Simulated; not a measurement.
## CaCo2As2: parallel and opposed starts

A self-consistent run ends on one state, which hangs on the start. Several orders of CaCo2As2 are therefore started and their energies compared.

Main program and level: unnamed code; PBEsol; plane-wave spin-polarised DFT, collinear, PAW, self-consistent single point; PAW set soft_1.

In doubt: warnings of the run leave room for a lower electronic state (step 3), so energies may not be the lowest and differences between runs may mislead.

**1. The structure**

The structure is tetragonal, space group I4/mmm (No. 139). Conventional cell: a = 4.009 Å, b = 4.009 Å, c = 10.094 Å, α = 90.00°, β = 90.00°, γ = 90.00°. Nearest to Ca lie 10 As at 3.15 to 3.67 Å and 8 Co at 3.22 Å. Nearest to Co lie 4 As at 2.31 Å and 4 Co at 2.83 Å and 4 Ca at 3.22 Å. Nearest to As lie 4 Co at 2.31 Å and 5 As at 2.76 to 3.64 Å and 5 Ca at 3.15 to 3.67 Å. Farther neighbours are not listed.

**2. Order 1, typed as ferro ++**

The first start has every moment pointing the same way.

File input.yaml:

```yaml
crystal:
  lattice:
    - [-2.0043614094, 2.0043614094, 5.0470084001]
    - [2.0043614094, -2.0043614094, 5.0470084001]
    - [2.0043614094, 2.0043614094, -5.0470084001]
  atoms:
    - { symbol: Ca, position: [0.0, 0.0, 0.0] }
    - { symbol: Co, position: [0.75, 0.25, 0.5], spin: 2.0 }
    - { symbol: Co, position: [0.25, 0.75, 0.5], spin: 2.0 }
    - { symbol: As, position: [0.36348384, 0.36348384, 0.0] }
    - { symbol: As, position: [0.63651616, 0.63651616, 0.0] }
magnetization:
  spin_polarized: true
kpoints:
  mp_grid: { grid: [14, 14, 14] }
hamiltonian:
  xc: pbesol
  pseudopotentials: { kind: paw, paw: { folder: soft_1 }, xc_functional: pbe }
scf:
  occupations: { method: fermi_dirac, width: 0.1 }
  lower_state_search: "off"
checkpoint:
  write: ground.run
  compress: false
  write_wavefunctions: false
  write_every: 100000
output:
  write_density: true
  write_potential: true
  elf: true
  volumetric_format: npy
```

Run with:

```console
$ dft run input.yaml --threads 4 --pin off --max-ram 8192MiB --backend cpu --events-out ev --progress --plain --runs-dir out
```

Numbers of over 12 decimals in the logs are rounded to 6 here.

The program printed:

```text
Engine: dft, aarch64-unknown-linux-gnu
Pseudopotentials: kind: paw
Pseudopotential: Ca, paw, valence charge 10, recommended cutoff 420 eV (normal), soft_1/Ca.paw
Pseudopotential: Co, paw, valence charge 17, recommended cutoff 420 eV (normal), soft_1/Co.paw
Pseudopotential: As, paw, valence charge 15, recommended cutoff 420 eV (normal), soft_1/As.paw
Functional definition: PBEsol
  exchange = pbesol_x
  correlation = pbesol_c
Crystal: 5 atoms, lattice volume = 81.105 Å³
Basis set: ecut = 420 eV, 1605 PW (Γ)
Bands: 47, of which v1, the nominal top of the filled ones, is band 37 counted from 1 (36 counted from 0)
Symmetry: 16 space group operations
Space group: I4/mmm (ITA 139), of the structure as read, at distance tolerance 4.3e-5 Å
Magnetic group: BNS 139.531 (UNI 1191), of the structure as read, at distance tolerance 4.3e-5 Å
k-points: 244 of 2744
Non-local potential: Ca, projectors of the file, l = 0: 3, l = 1: 2, l = 2: 2
Non-local potential: Co, projectors of the file, l = 0: 3, l = 1: 2, l = 2: 3, l = 3: 1
Non-local potential: As, projectors of the file, l = 0: 2, l = 1: 2, l = 2: 3, l = 3: 1
PAW form: soft (Blöchl's): semilocal exchange-correlation on the pseudo side does not see the compensation charge
PAW frozen core: Ca, regenerated for the run's functional, and the local potential with it (the file was generated under x = pbe(κ = 0.804, μ = 0.219515), c = pbe(β = 0.066725))
PAW frozen core: Co, regenerated for the run's functional, and the local potential with it (the file was generated under x = pbe(κ = 0.804, μ = 0.219515), c = pbe(β = 0.066725))
PAW frozen core: As, regenerated for the run's functional, and the local potential with it (the file was generated under x = pbe(κ = 0.804, μ = 0.219515), c = pbe(β = 0.066725))
PAW one-centre angular grid: Ca, 110 points (default); XC on 64 Gauss nodes
PAW one-centre angular grid: Co, 590 points (default); XC on 64 Gauss nodes
PAW one-centre angular grid: As, 590 points (default); XC on 64 Gauss nodes
Initial density: superposition of atomic densities (chi_scale 0.1, normalization cell, long waves kept (reshape's long-wave potential 0.00 eV rms))
Starting moments: Σ|m| = 4 μB on 2 of 5 sites
Initial wavefunctions: pseudopotential atomic-orbital guess
Functional: x = pbesol(κ = 0.804, μ = 0.123457), c = pbesol(β = 0.046)
iter 1 solved again at ethr=2.64e-3 eV; its pass at ethr=3.10e-3 eV (dr2=1.95e0 eV) is discarded
SCF iter   1: F=—  HF=-21609.076126 eV  |F-HF|=—  |Δ(HF+E_count)|=         —  Δρ=5.58e-2 (↑5.58e-2 ↓5.20e-2)  dr2=2.01e0  dr2_m=1.85e0  M=2.159 μB ∫|m|=2.448 μB  β_m=0.30  ethr=2.64e-3  ⟨swp⟩=1.0  Hψ=123389  notcnv=0
preconditioner: auto → Kerker (q_TF=auto, 2.687 Å⁻¹)  [metal: Δε(μ)=0.002 eV  Ē_g=10.241 eV  σ=0.100 eV  W_gap=0.01  n_scr=32 (ndim 8)  ℏωp=24.7 eV  f_vac=0.000  D(μ)=2.73/eV (n_scr^D=22)]
spin=Collinear: Kerker preconditioning applied to the charge; magnetization (m = ρ↑ − ρ↓) channel mixes plain (no charge-response kernel on spin).
SCF iter   2: F=—  HF=-21609.045961 eV  |F-HF|=—  |Δ(HF+E_count)|=   3.02e-2  Δρ=5.82e-2 (↑3.48e-2 ↓5.82e-2)  dr2=1.67e0  dr2_m=1.43e0  M=1.946 μB ∫|m|=2.199 μB  β_m=0.30  ethr=2.64e-3  ⟨swp⟩=2.2  Hψ=27429  notcnv=0  defer=1
SCF iter   3: F=—  HF=-21609.067321 eV  |F-HF|=—  |Δ(HF+E_count)|=   2.14e-2  Δρ=4.11e-2 (↑3.23e-2 ↓4.11e-2)  dr2=8.22e-1  dr2_m=8.93e-1  M=1.854 μB ∫|m|=2.101 μB  β_m=0.30  ethr=2.25e-3  ⟨swp⟩=2.0  Hψ=28891  notcnv=0  defer=342
SCF iter   4: F=—  HF=-21608.929411 eV  |F-HF|=—  |Δ(HF+E_count)|=   1.38e-1  Δρ=2.87e-2 (↑2.87e-2 ↓2.58e-2)  dr2=3.13e-2  dr2_m=5.43e-1  M=1.802 μB ∫|m|=2.028 μB  β_m=0.30  ethr=1.11e-3  ⟨swp⟩=3.2  Hψ=42779  notcnv=0  defer=630
SCF iter   5: F=—  HF=-21608.965080 eV  |F-HF|=—  |Δ(HF+E_count)|=   3.57e-2  Δρ=2.37e-2 (↑2.15e-2 ↓2.37e-2)  dr2=2.07e-2  dr2_m=3.77e-1  M=1.719 μB ∫|m|=1.934 μB  β_m=0.30  ethr=4.24e-5  ⟨swp⟩=2.0  Hψ=43333  notcnv=0  defer=640
SCF iter   6: F=—  HF=-21609.003361 eV  |F-HF|=—  |Δ(HF+E_count)|=   3.83e-2  Δρ=2.05e-2 (↑2.05e-2 ↓1.58e-2)  dr2=1.77e-2  dr2_m=2.43e-1  M=1.664 μB ∫|m|=1.878 μB  β_m=0.30  ethr=2.80e-5  ⟨swp⟩=2.0  Hψ=40366  notcnv=0  defer=643
SCF iter   7: F=—  HF=-21609.019989 eV  |F-HF|=—  |Δ(HF+E_count)|=   1.66e-2  Δρ=1.68e-2 (↑1.68e-2 ↓1.39e-2)  dr2=7.30e-3  dr2_m=1.74e-1  M=1.606 μB ∫|m|=1.810 μB  β_m=0.30  ethr=2.39e-5  ⟨swp⟩=1.5  Hψ=27084  notcnv=0  defer=638
SCF iter   8: F=—  HF=-21609.030874 eV  |F-HF|=—  |Δ(HF+E_count)|=   1.09e-2  Δρ=1.47e-2 (↑1.16e-2 ↓1.47e-2)  dr2=6.41e-3  dr2_m=1.28e-1  M=1.553 μB ∫|m|=1.743 μB  β_m=0.30  ethr=9.86e-6  ⟨swp⟩=2.1  Hψ=36188  notcnv=0  defer=637
SCF iter   9: F=—  HF=-21609.039201 eV  |F-HF|=—  |Δ(HF+E_count)|=   8.33e-3  Δρ=1.23e-2 (↑9.84e-3 ↓1.23e-2)  dr2=4.35e-3  dr2_m=9.10e-2  M=1.512 μB ∫|m|=1.693 μB  β_m=0.30  ethr=8.67e-6  ⟨swp⟩=2.0  Hψ=29569  notcnv=0  defer=634
[...]
spin-set hold released at iteration 9 (site moments contracting): the magnetisation degrees of freedom join the quasi-Newton model from the next iteration; the mixer history was flushed
[...]
SCF iter  11: F=—  HF=-21609.065541 eV  |F-HF|=—  |Δ(HF+E_count)|=   2.01e-2  Δρ=9.27e-3 (↑1.27e-3 ↓9.27e-3)  dr2=6.73e-2  dr2_m=1.26e-2  M=1.356 μB ∫|m|=1.491 μB  β_m=0.45  ethr=7.85e-7  ⟨swp⟩=2.5  Hψ=46890  notcnv=0  defer=631
SCF iter  12: F=—  HF=-21609.060379 eV  |F-HF|=—  |Δ(HF+E_count)|=   5.16e-3  Δρ=1.30e-3 (↑1.30e-3 ↓6.68e-4)  dr2=1.65e-3  dr2_m=1.82e-4  M=1.285 μB ∫|m|=1.405 μB  β_m=0.64  ethr=7.85e-7  ⟨swp⟩=3.0  Hψ=49101  notcnv=0  defer=629
SCF iter  13: F=—  HF=-21609.060843 eV  |F-HF|=—  |Δ(HF+E_count)|=   4.63e-4  Δρ=9.41e-4 (↑9.41e-4 ↓6.85e-4)  dr2=1.44e-3  dr2_m=4.50e-5  M=1.279 μB ∫|m|=1.393 μB  β_m=0.82  ethr=7.85e-7  ⟨swp⟩=2.0  Hψ=26971  notcnv=0  defer=632
SCF iter  14: F=—  HF=-21609.060853 eV  |F-HF|=—  |Δ(HF+E_count)|=   1.01e-5  Δρ=1.27e-4 (↑1.27e-4 ↓4.35e-5)  dr2=1.48e-5  dr2_m=2.72e-6  M=1.272 μB ∫|m|=1.380 μB  β_m=0.78  ethr=7.85e-7  ⟨swp⟩=2.0  Hψ=27221  notcnv=0  defer=632
SCF iter  15: F=—  HF=-21609.060860 eV  |F-HF|=—  |Δ(HF+E_count)|=   6.85e-6  Δρ=1.32e-4 (↑7.48e-5 ↓1.32e-4)  dr2=2.56e-5  dr2_m=9.72e-7  M=1.270 μB ∫|m|=1.378 μB  β_m=0.78  ethr=2.00e-8  ⟨swp⟩=2.0  Hψ=40516  notcnv=0  defer=632
SCF iter  16: F=—  HF=-21609.060859 eV  |F-HF|=—  |Δ(HF+E_count)|=   6.68e-7  Δρ=3.21e-5 (↑2.60e-5 ↓3.21e-5)  dr2=2.42e-6  dr2_m=3.13e-8  M=1.269 μB ∫|m|=1.377 μB  β_m=0.71  ethr=2.00e-8  ⟨swp⟩=1.9  Hψ=29006  notcnv=0  defer=632
SCF iter  17: F=—  HF=-21609.060859 eV  |F-HF|=—  |Δ(HF+E_count)|=   3.29e-7  Δρ=9.66e-6 (↑4.27e-6 ↓9.66e-6)  dr2=1.11e-7  dr2_m=7.73e-9  M=1.269 μB ∫|m|=1.377 μB  β_m=0.75  ethr=3.27e-9  ⟨swp⟩=2.0  Hψ=35845  notcnv=0  defer=632
iter 18 met the thresholds in force, and the SCF goes on: an eigenvalue changes by 0.51 meV, over its tolerance of 0.50 meV (output.eigenvalues, Limitations)
SCF iter  18: F=-21609.060859 eV  HF=-21609.060859 eV  |F-HF|=1.45e-8  |Δ(HF+E_count)|=   1.16e-8  Δρ=3.65e-6 (↑2.29e-6 ↓3.65e-6)  dr2=2.48e-8  dr2_m=7.13e-10  M=1.269 μB ∫|m|=1.377 μB  β_m=0.87  ethr=1.35e-10  ⟨swp⟩=8.7  Hψ=69829  notcnv=0
SCF iter  19: F=-21609.060859 eV  HF=-21609.060859 eV  |F-HF|=6.26e-10  |Δ(HF+E_count)|=   1.51e-9  Δρ=8.02e-7 (↑5.62e-7 ↓8.02e-7)  dr2=1.55e-9  dr2_m=1.17e-10  M=1.269 μB ∫|m|=1.377 μB  ethr=3.35e-11  ⟨swp⟩=1.1  Hψ=50008  notcnv=0
SCF 1 converged in 19 iterations: F = -21609.060859 eV  dr2 = 1.55e-9
  greatest PAW one-centre occupation: 1.001 electrons in one spin orbital (limit 2), on the Co atom at site 2 (counted from 0), in its partial waves of l = 1
SCF converged after 19 iterations
an eigenvalue changed by more than its tolerance at an iteration that met the thresholds in force, so the SCF went on 1 time: the last check found none over its tolerance
Magnetization: 1.2694 μB (37.6347 up, 36.3653 down)
Absolute magnetization: 1.3777 μB (∫|ρ↑−ρ↓|, with the PAW one-centre terms)
Spin contamination: 0.0338 ħ² per cell (⟨S²⟩ above its minimum at these occupations)
Per-site moments (μB) at R_I (Å): [(0.00818184, 1.300115), (0.620347, 0.952299), (0.620347, 0.952299), (0.00465122, 0.952299), (0.00465122, 0.952299)]
Free energy (F): -21609.060859 eV
Harris-Foulkes:  -21609.060859 eV  (|F-HF|=6.26e-10)
Internal energy: -21608.961486 eV  (E = F + TS)
E sigma→0 (E₀):  -21609.011172 eV
Entropy (-TS):   -0.099373 eV (-19.875 meV/atom)
Fermi energy:    13.452915 eV
--- Per-component energies (eV) ---
  E_band       = -1126.947727
  E_kinetic    = 1044.661009
  E_local      = -11862.962785  (includes V_loc(G=0)·N_el)
  E_nonlocal   = 192.730968
  E_hartree    = 5738.124110
  E_xc         = -452.693796
  E_vxc        = -546.129547  (∫ρ·V_xc dr)
  E_paw        = -7877.354997  (= ΣΔE_a)
  E_vpaw       = -1431.496302  (= ΣTr[D̂ρ^β])
  E_aug_tail   = -0.000044  (compensation charges beyond the density's cutoff)
  E_ewald      = -8393.894446
  E_core_change = 2.428494  (= ΣΔE_core)
  E_smearing   = -0.099373  (= −TS)
  E_closure    = 0.000000  (closes the sum)
  Σ components = -21609.060859   (vs F -21609.060859, Δ=0.00e0)
--- Band table (eV; the first three rows and the last of 488) ---
  k-point 0 ↑: bands = [... 33 lower, 12.2389, 12.3993, 12.3993, 12.5384, 14.0857, 14.8065, 14.8065, 16.0804, ... 6 higher]
  k-point 1 ↑: bands = [... 33 lower, 12.1876, 12.2176, 12.3495, 12.7125, 13.7586, 14.4421, 15.2777, 16.4369, ... 6 higher]
  k-point 2 ↑: bands = [... 33 lower, 12.0473, 12.0595, 12.2202, 12.8556, 13.3461, 13.9525, 16.0780, 16.7512, ... 6 higher]
  k-point 243 ↓: bands = [... 33 lower, 12.9226, 12.9226, 13.6450, 13.6999, 14.4455, 14.9590, 16.0041, 16.2083, ... 6 higher]
```

The job ended after 67 s (4 threads of Arm Neoverse V2, shared host; peak memory 1.3 GiB).

Site moment by atom:

```
atom  site moment (μB)
 Ca1             0.008
 Co2             0.620
 Co3             0.620
 As4             0.005
 As5             0.005
```

The run ends ferromagnetic, with moments up to 0.620 μB.

Spin density in the ac plane of the conventional cell at fractional y = 0.000, with atoms of Ca and Co and As within 0.2 Å of it.

Ten even steps from '_' (0.0 e/Å³) to '@' (1.6 e/Å³), each cell a mean:
```
____________________________
____________________________
____________________________
____________________________
____________....____________
__________..**@@==__________
____________--++::__________
____________________________
____________________________
____________________________
____________________________
____________________________
____________________________
____________________________
____________________________
____________________________
____________....____________
__________..**@@==__________
____________--++::__________
____________________________
____________________________
____________________________
____________________________
____________________________
```
Columns run along a (4.0 Å), rows up along c (10.1 Å), edges of the conventional cell, whose origin can differ from the input's. Atoms in or near the plane, at fractional coordinates: Ca at (0.00, 0.00), Co at (0.50, 0.75), Co at (0.50, 0.25), As at (0.00, 0.36), As at (0.00, 0.64).

Valence density in the ac plane of the conventional cell at fractional y = 0.000, with atoms of Ca and Co and As within 0.2 Å of it. It is the smooth field of the valence electrons, not physical close to the nuclei.

Ten steps, logarithmic in the rise over the least value, from '0' (0 e/Å³) to '9' (38 e/Å³), each cell a mean:
```
55310000000245
33100000000123
00000000000000
00000111100000
00001356521000
00012699841100
21112589742112
75211234321236
98411111111269
75310000001146
21100000000112
11000000000001
11100000000011
32110000000123
97311000001258
97421111111258
43212356531124
11113699842111
00012589741000
00001234310000
00000000000000
11000000000001
44210000000134
65410000000245
```
Columns run along a (4.0 Å), rows up along c (10.1 Å), edges of the conventional cell, whose origin can differ from the input's. Atoms in or near the plane, at fractional coordinates: Ca at (0.00, 0.00), Co at (0.50, 0.75), Co at (0.50, 0.25), As at (0.00, 0.36), As at (0.00, 0.64).

ELF in the ac plane of the conventional cell at fractional y = 0.000, with atoms of Ca and Co and As within 0.2 Å of it. It is the smooth field of the valence electrons, not physical close to the nuclei.

Values, 24 rows by 14 columns, each cell a mean:
```
0.81 0.83 0.78 0.44 0.09 0.06 0.11 0.13 0.09 0.05 0.17 0.63 0.82 0.83
0.74 0.66 0.46 0.16 0.09 0.15 0.22 0.24 0.20 0.12 0.08 0.27 0.56 0.71
0.19 0.16 0.10 0.11 0.19 0.25 0.27 0.27 0.27 0.23 0.15 0.09 0.11 0.18
0.08 0.10 0.14 0.20 0.21 0.21 0.21 0.21 0.21 0.21 0.22 0.18 0.12 0.09
0.21 0.22 0.23 0.20 0.20 0.27 0.36 0.39 0.32 0.23 0.18 0.22 0.23 0.22
0.38 0.38 0.34 0.22 0.23 0.38 0.60 0.67 0.51 0.31 0.20 0.27 0.37 0.38
0.47 0.50 0.51 0.35 0.25 0.34 0.50 0.57 0.44 0.29 0.27 0.44 0.51 0.48
0.23 0.36 0.55 0.55 0.33 0.24 0.27 0.29 0.26 0.27 0.43 0.58 0.48 0.28
0.09 0.19 0.49 0.64 0.53 0.34 0.24 0.22 0.27 0.41 0.60 0.61 0.37 0.12
0.23 0.36 0.56 0.64 0.57 0.43 0.31 0.29 0.35 0.49 0.62 0.63 0.49 0.29
0.56 0.58 0.58 0.54 0.43 0.30 0.22 0.20 0.25 0.35 0.49 0.57 0.59 0.58
0.56 0.53 0.46 0.36 0.25 0.17 0.12 0.11 0.13 0.19 0.30 0.41 0.50 0.55
0.58 0.56 0.52 0.43 0.31 0.21 0.15 0.14 0.17 0.24 0.36 0.47 0.54 0.57
0.47 0.54 0.60 0.60 0.51 0.37 0.27 0.25 0.31 0.42 0.56 0.61 0.58 0.49
0.13 0.26 0.52 0.64 0.58 0.41 0.30 0.27 0.33 0.48 0.63 0.62 0.41 0.18
0.10 0.22 0.50 0.61 0.46 0.28 0.22 0.21 0.23 0.34 0.55 0.60 0.39 0.14
0.35 0.45 0.55 0.47 0.29 0.28 0.36 0.39 0.32 0.25 0.35 0.54 0.53 0.40
0.47 0.48 0.45 0.29 0.25 0.38 0.59 0.68 0.51 0.31 0.23 0.36 0.47 0.47
0.31 0.31 0.28 0.20 0.21 0.34 0.51 0.57 0.44 0.28 0.19 0.23 0.30 0.31
0.15 0.17 0.20 0.21 0.19 0.22 0.27 0.29 0.25 0.21 0.19 0.21 0.19 0.16
0.07 0.08 0.10 0.17 0.22 0.23 0.22 0.22 0.23 0.23 0.20 0.14 0.09 0.08
0.41 0.33 0.18 0.09 0.14 0.23 0.28 0.28 0.26 0.20 0.11 0.11 0.24 0.38
0.83 0.79 0.64 0.26 0.07 0.10 0.17 0.19 0.15 0.08 0.11 0.44 0.72 0.81
0.79 0.84 0.82 0.51 0.09 0.05 0.09 0.10 0.07 0.04 0.22 0.70 0.84 0.81
```
Columns run along a (4.0 Å), rows up along c (10.1 Å), edges of the conventional cell, whose origin can differ from the input's. Atoms in or near the plane, at fractional coordinates: Ca at (0.00, 0.00), Co at (0.50, 0.75), Co at (0.50, 0.25), As at (0.00, 0.36), As at (0.00, 0.64).

**3. Run 2 (antiferro +−)**

Opposed moments come next; the k mesh has the same density, so that energies compare.

Edit input.yaml of step 2 so:

```diff
@@ -8,3 +8,3 @@
     - { symbol: Co, position: [0.75, 0.25, 0.5], spin: 2.0 }
-    - { symbol: Co, position: [0.25, 0.75, 0.5], spin: 2.0 }
+    - { symbol: Co, position: [0.25, 0.75, 0.5], spin: -2.0 }
     - { symbol: As, position: [0.36348384, 0.36348384, 0.0] }
@@ -26,6 +26 @@
   write_every: 100000
-output:
-  write_density: true
-  write_potential: true
-  elf: true
-  volumetric_format: npy
```

The program printed:

```text
basis.fft_grid_basis auto: the FFT boxes are laid along the combinations [[1, 0, 1], [0, 1, 1], [0, 0, 1]] of the cell's own vectors, 4.009, 4.009 and 5.789 Å long. The dense box has 27×27×40 points. Along the cell's own vectors, as sized, it would have 40×40×40, 2.19 times as many. Of the 8 symmetry operations that the crystal satisfies within crystal.symmetry.tolerance (time reversal apart; of a slab, those that ke [...]
[...]
Crystal: 5 atoms, lattice volume = 81.105 Å³
Basis set: ecut = 420 eV, 1605 PW (Γ), FFT grids on a1+a3, a2+a3, a3
Bands: 47, of which v1, the nominal top of the filled ones, is band 37 counted from 1 (36 counted from 0)
Symmetry: 8 space group operations
[...]
k-points: 244 of 2744 (time reversal used)
[...]
Starting moments: Σ|m| = 4 μB on 2 of 5 sites
Starting magnetic order: antiferromagnet; an inversion exchanges its spin sublattices: spin-degenerate at every k-point
[...]
SCF iter  27: F=-21609.012595 eV  HF=-21609.012595 eV  |F-HF|=1.87e-9  |Δ(HF+E_count)|=   1.12e-9  Δρ=9.11e-7 (↑8.28e-7 ↓9.11e-7)  dr2=2.03e-9  dr2_m=6.87e-11  M=-0.000 μB ∫|m|=0.000 μB  ethr=3.70e-11  ⟨swp⟩=1.0  Hψ=47432  notcnv=0
WARN: the starting moments were not kept: the SCF closed with an absolute magnetisation of 3.3e-5 μB, where they sum to 4 μB in size (2 sites). That is at most 0.1 of that sum. Measured as dr2_m measures the in/out step, that magnetisation stands 1.1e-9 eV from none, at or under the dr2_threshold of 1.0e-7 eV: it is no larger than a step whose dr2_m would equal this threshold. The system may hold no moment; this SCF  [...]
The SCF converged. Along the directions that its mixing steps explored, a Ritz value of the dielectric operator 1 − χ₀K read negative at each of the last 4 readings (its real part and the size of its imaginary part sum to between -0.43 and -0.43).
SCF 1 converged in 27 iterations: F = -21609.012595 eV  dr2 = 2.03e-9
[...]
No search for a lower state was made along the close's negative reading: the deck asks for none (scf.lower_state_search: off) (following: asked_to_warn; scf.lower_state_search in the input reference).
SCF converged after 27 iterations
Magnetization: -0.0000 μB (37.0000 up, 37.0000 down)
Absolute magnetization: 0.0000 μB (∫|ρ↑−ρ↓|, with the PAW one-centre terms)
[...]
Per-site moments (μB) at R_I (Å): [(-2.9089753565786856e-8, 1.300115), (1.1990310974113099e-5, 0.952299), (-1.632574957767418e-5, 0.952299), (-1.7203950595587005e-8, 0.952299), (-1.720395116112755e-8, 0.952299)]
Free energy (F): -21609.012595 eV
[...]
Internal energy: -21608.840991 eV  (E = F + TS)
E sigma→0 (E₀):  -21608.926793 eV
Entropy (-TS):   -0.171604 eV (-34.321 meV/atom)
Fermi energy:    13.468774 eV
[...]
```

Wall time 1.9 min (4 threads); peak memory 1.4 GiB; 7.3 min of CPU time.

The site moment vanishes on all atoms.

The run ends non-magnetic by the rule used here (no moment over 0.15 μB; the largest is 0.000), 9.65 meV an atom above the first run in free energy.

[end of part 1 of 2]

[Logs and program files are shortened in this print: banners, set-up blocks, solver, clock and traceback lines can be left out without a mark of their own.]

[Logs are printed without paths, hosts, clocks, repeated set-up lines and the standing remarks that a program may print on its own settings, such as how far it seeks lower states.]

[Hosts, paths, dates, database ids (printed as entryN), source tags and the programs' standing remarks are cut or masked in the printed files.]

[Where a cell is said to come from a database of computed structures, the database is the Materials Project.]
